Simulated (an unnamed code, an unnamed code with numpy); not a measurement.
# Band extrema and thermoelectric coefficients of MgO (Periclase), part 2 of 2

Wanted: the gap, valleys, effective masses and constant-relaxation-time transport of MgO (Periclase).

unnamed code; DFT PBEsol, scalar-relativistic, plane waves, PAW.

So far, gap on the ground-state mesh (eV): step 2 (a first look on a coarse mesh) 4.60; step 5 (k-mesh 10×10×10, smearing width 0.01 eV, other band count) 4.60.

The database entry behind the starting cell differs from later determinations by our own check (about 0.1 % long), so it need not match the best structure at ambient conditions.

**6. Boltzmann transport at constant relaxation time**

Boltzmann transport with one relaxation time: doping only moves the chemical potential, and τ drops out of the Seebeck and Hall coefficients.

This step: DFT PBEsol, scalar-relativistic, plane waves, PAW (unnamed code with numpy post-processing).

Numbers from this step:

- hole density-of-states mass at 300 K: 5.1 m_e, all valleys
- electron density-of-states mass at 300 K: 0.347 m_e, all valleys; rough where light
- gap used: 4.600 eV

Rigid bands, constant relaxation time; rows that the mesh does not resolve are left out; x, y and z agree. Transport, by row, the first 40 of 46 rows:

```csv
T (K),"doping (cm^-3, + holes)",mu - E_VBM (eV),S x (uV/K),sigma/tau x (1/(Ω m s)),kappa_e/tau x (W/(m K s)),S² sigma/tau x (W/(m K² s)),"R_H, B along z (cm³/C)",Lorenz number (1e-8 V²/K²),conductivity mass (m_e),minority/majority carriers,mean S with tau ~ 1/DOS (uV/K)
300,-1.00e21,5.475,-11.8,5.64e19,4.16e14,7.82e9,-0.00625,2.46,0.5,3.10e-93,-4.5
300,-3.00e20,5.032,-24.7,2.03e19,1.48e14,1.24e10,-0.0208,2.42,0.416,2.80e-85,-9.5
300,-1.00e20,4.817,-48.5,7.46e18,5.23e13,1.76e10,-0.0624,2.33,0.378,3.50e-81,-31.1
300,-3.00e19,4.695,-99.7,2.35e18,1.51e13,2.34e10,-0.208,2.15,0.36,1.30e-78,-69.6
300,-3.00e18,4.592,-265.7,2.40e17,1.36e12,1.69e10,-2.08,1.89,0.353,7.00e-76,-225.6
300,-1.00e18,4.56,-357.5,8.00e16,4.46e11,1.02e10,-6.26,1.86,0.352,7.20e-75,-315.5
300,-1.00e17,4.499,-554.6,8.00e15,4.43e10,2.46e9,-62.6,1.85,0.352,7.70e-73,-511.6
300,1.00e17,0.206,908,1.24e15,6.90e9,1.02e9,82.6,1.85,2.27,7.80e-73,859.8
300,1.00e18,0.1465,709.6,1.24e16,6.90e10,6.26e9,8.26,1.85,2.27,7.80e-75,661.5
300,3.00e18,0.118,615,3.73e16,2.07e11,1.41e10,2.75,1.85,2.27,8.60e-76,566.9
300,1.00e19,0.0867,511.4,1.24e17,6.91e11,3.25e10,0.826,1.85,2.27,7.70e-77,463.5
300,3.00e19,0.0577,417.2,3.73e17,2.08e12,6.50e10,0.275,1.86,2.26,8.30e-78,369.8
300,1.00e20,0.0245,315,1.25e18,6.99e12,1.24e11,0.082,1.87,2.26,6.90e-79,269.4
300,3.00e20,-0.0099,224.8,3.75e18,2.15e13,1.90e11,0.027,1.91,2.25,6.10e-80,183
300,1.00e21,-0.0607,135.2,1.25e19,7.68e13,2.29e11,0.0079,2.05,2.25,2.60e-81,100.5
600,-1.00e21,5.471,-24.3,5.64e19,8.17e14,3.32e10,-0.00624,2.41,0.5,9.40e-47,-9
600,-3.00e20,5.027,-48.8,2.02e19,2.83e14,4.82e10,-0.0208,2.33,0.418,1.70e-42,-22.7
600,-1.00e20,4.806,-92.9,7.35e18,9.54e13,6.35e10,-0.0625,2.16,0.383,3.60e-40,-60.7
600,-3.00e19,4.672,-168.4,2.30e18,2.72e13,6.51e10,-0.208,1.98,0.368,1.60e-38,-128
600,-1.00e19,4.592,-253.1,7.76e17,8.78e12,4.97e10,-0.625,1.89,0.363,2.30e-37,-209.3
600,-3.00e18,4.521,-353.2,2.34e17,2.59e12,2.91e10,-2.08,1.85,0.362,3.00e-36,-307.9
600,-1.00e18,4.462,-446.8,7.80e16,8.61e11,1.56e10,-6.25,1.84,0.361,2.80e-35,-401
600,-1.00e17,4.342,-644.7,7.80e15,8.59e10,3.24e9,-62.5,1.83,0.361,2.90e-33,-598.7
600,1.00e17,0.4679,998.3,1.23e15,1.39e10,1.23e9,78,1.88,2.29,2.90e-33,948.8
600,1.00e18,0.3489,799.9,1.23e16,1.39e11,7.89e9,7.8,1.88,2.29,2.90e-35,750.4
600,3.00e18,0.292,705.2,3.70e16,4.17e11,1.84e10,2.6,1.88,2.29,3.20e-36,655.7
600,1.00e19,0.2296,601.5,1.23e17,1.39e12,4.46e10,0.779,1.88,2.29,2.90e-37,552.1
600,3.00e19,0.1724,507,3.70e17,4.17e12,9.51e10,0.26,1.88,2.29,3.20e-38,457.7
600,1.00e20,0.1087,403.9,1.23e18,1.40e13,2.01e11,0.0778,1.89,2.29,2.80e-39,354.9
600,3.00e20,0.0478,311,3.69e18,4.23e13,3.57e11,0.0258,1.91,2.29,2.80e-40,263
600,1.00e21,-0.0284,213.4,1.23e19,1.45e14,5.59e11,0.00764,1.97,2.3,2.00e-41,167.9
900,-3.00e20,5.017,-72.2,2.00e19,4.02e14,1.04e11,-0.0209,2.24,0.423,4.40e-28,-37.1
900,-1.00e20,4.788,-129.8,7.21e18,1.33e14,1.21e11,-0.0626,2.05,0.391,2.50e-26,-88.5
900,-3.00e19,4.634,-215.7,2.24e18,3.85e13,1.04e11,-0.209,1.91,0.378,6.00e-25,-169.7
900,-1.00e19,4.531,-304.6,7.54e17,1.26e13,6.99e10,-0.626,1.86,0.374,6.90e-24,-256.7
900,-3.00e18,4.431,-406.2,2.27e17,3.76e12,3.75e10,-2.09,1.84,0.372,8.40e-23,-357.6
900,-1.00e18,4.343,-500.3,7.58e16,1.25e12,1.90e10,-6.26,1.83,0.372,7.70e-22,-451.4
900,-1.00e17,4.164,-698.4,7.58e15,1.25e11,3.70e9,-62.6,1.83,0.372,7.80e-20,-649.4
900,1.00e17,0.7518,1054,1.21e15,2.07e10,1.34e9,74.7,1.9,2.33,7.80e-20,999.9
900,1.00e18,0.5732,855.7,1.21e16,2.07e11,8.84e9,7.47,1.9,2.33,7.80e-22,801.5
```

Mean of the diagonal. Seebeck coefficient against p-type doping:

```csv
p-type doping (cm^-3),300 K (μV/K),600 K (μV/K),900 K (μV/K)
1.0e17,908,998,1054
1.0e18,710,800,856
3.0e18,615,705,761
1.0e19,511,602,657
3.0e19,417,507,563
1.0e20,315,404,459
3.0e20,225,311,366
1.0e21,135,213,266
```

Density of states against energy, zero at the valence-band maximum; read off at these points:

```csv
energy (eV),density of states (states/eV/cell)
-1.50,1.6
-1.25,2.52
-1.00,2.69
-0.75,2.88
-0.50,1.62
-0.25,0.874
0.00,0.0955
0.25,0
0.50,0
0.75,0
1.00,0
1.25,0
1.50,0
1.75,0
2.00,0
2.25,0
2.50,0
2.75,0
3.00,0
3.25,0
3.50,0
3.75,0
4.00,0
4.25,0
4.50,0
4.75,0.0107
5.00,0.02
5.25,0.0305
5.50,0.041
5.75,0.0482
6.00,0.0605
```

Settings: bands on 20×20×20 points, 1607 star functions (5 a point), sums on 120×120×120; no shift of the gap.

The thermal density-of-states mass of electrons, 0.35 mₑ, agrees with 0.34 mₑ from the curvature and the valley count.

**7. Summary of results**

```
gap                                                      : 4.600 eV, direct
valence-band maximum                                     : Γ
conduction-band minimum                                  : Γ
electron masses (mₑ)                                     : 0.34, 0.34, 0.34
hole masses along [100], from the top branch down (mₑ)   : 2.09, 2.09, 0.381
hole masses along [111], from the top branch down (mₑ)   : 3.61, 3.61, 0.33
Seebeck coefficient at 300 K, p-type 1e19 cm⁻³ (x, y, z) : 511, 511, 511 µV/K
```

MgO (Periclase) has a direct gap of 4.60 eV at this level, from Γ to Γ, with conductivity masses of 0.34 mₑ (from the curvature) for electrons and 2.3 mₑ (thermal average) for holes. The conduction valley is nearly isotropic. The valence top is 3-fold degenerate, so holes have several branches whose masses depend on direction. At 1e20 cm⁻³ and 300 K the power factor over τ is larger for holes, by a factor of 7.0; equal relaxation times are assumed, which favours heavy bands. Between 1e17 and 1e18 cm⁻³ the Seebeck coefficient of holes falls by 198 µV/K, the (k/e) ln 10 = 198 µV/K a decade of a non-degenerate gas. Semilocal functionals usually give gaps that are too small, and light masses that are too light along with them. Without spin–orbit coupling the valence top is threefold; the coupling would split off one band and change the heavy-hole masses. Heavy hole masses rest on level differences of a few meV, which the changing plane-wave count disturbs at this cutoff; they can be off by a quarter.

Calculation against experiment:

| quantity | measured | PBEsol |
| --- | --- | --- |
| band gap (least gap) (eV) | 7.83 | 4.60 (-3.23 eV) |

Measured values from arxiv:0908.1581 (2009).

**Verdict.** The band gap is off by -3.23 eV: a clear miss. Local and semilocal functionals usually give gaps below the measured ones. Zero-point and thermal motion shift the measured gap.

Measured cost of this study's runs, whether or not they are used above (unnamed code, PBEsol, MgO, 2 atoms, cutoff 420 eV), all on 8 threads of Intel Xeon at 2.70GHz, shared host:

| run | k-mesh | dense mesh | wall time |
| --- | --- | --- | --- |
| SCF | 8×8×8 | – | 0.45 s |
| SCF | 10×10×10 | – | 0.49 s |
| SCF, dense-mesh levels and bands, from a saved state | 10×10×10 | 20×20×20 | 0.89 s |
| SCF and states at listed k-points, from a saved state | 10×10×10 | – | 0.7 s |

Each time is that of one step. Some steps read the files of earlier runs, which need not all be listed here.

[Launcher and loader lines and one remark on files are left out of these logs.]

[Logs are printed without paths, hosts, clocks, repeated set-up lines and the standing remarks that a program may print on its own settings, such as how far it seeks lower states.]

[Hosts, paths, dates, database ids (printed as entryN), source tags and the programs' standing remarks are cut or masked in the printed files.]
